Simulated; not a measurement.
An input for the program (CdGa2Se4 (I-4)):

```yaml
crystal:
  lattice:
    - [-2.8715, 2.8715, 5.365]
    - [2.8715, -2.8715, 5.365]
    - [2.8715, 2.8715, -5.365]
  atoms:
    - { symbol: Cd, position: [0.0, 0.0, 0.0] }
    - { symbol: Ga, position: [0.75, 0.25, 0.5] }
    - { symbol: Ga, position: [0.5, 0.5, 0.0] }
    - { symbol: Se, position: [0.3968223944, 0.4127217193, 0.5321185268] }
    - { symbol: Se, position: [0.5872782807, 0.1193968075, -0.0158993249] }
    - { symbol: Se, position: [0.8806031925, 0.8647038676, 0.4678814732] }
    - { symbol: Se, position: [0.1352961324, 0.6031776056, 1.0158993249] }
kpoints:
  mp_grid: { grid: [4, 4, 4] }
hamiltonian:
  xc: lda
  pseudopotentials: { kind: paw, paw: { folder: soft_1 }, xc_functional: pbe }
scf:
  occupations: { method: fixed }
gw:
  n_empty_bands: 450
  ecut_chi: 108
  qp_bands: [v2, c2]
  qp_kpoints: band_edges
  screening: { model: contour_deformation }
```

```sh
dft run input.yaml --threads 24 --pin off --max-ram 82944MiB --backend cuda --events-out ev --progress --plain --runs-dir out --devices 1 --max-vram 78GiB
```

How long will it take on 1 × NVIDIA GB200 (shared by 2 runs) with 24 threads of Arm Neoverse V2, shared host, and how much memory?

It took 26 s; on shared hardware allow 13 s to 52 s. Peak host memory was 2.3 GiB. The sizes that set the cost: 3457 plane waves a state, 14 irreducible k points, 505 bands summed, 437 plane waves in the screening and 9 SCF cycles.

The screening grows as filled bands × empty bands × pairs of k points, times the square of the screening basis for the matrix.

[Paths, hosts, dates, memory and timing lines, banners, echoed tables and standing remarks are left out of the program output.]

[Logs are printed without paths, hosts, clocks, repeated set-up lines and the standing remarks that a program may print on its own settings, such as how far it seeks lower states.]

[Runs of the session that timed out or met a known fault of the program may be left out.]

[Cells called generated may have been cut or substituted from an entry of the Crystallography Open Database or the Materials Project.]

[Hosts, paths, dates, database ids (printed as entryN), source tags and the programs' standing remarks are cut or masked in the printed files.]
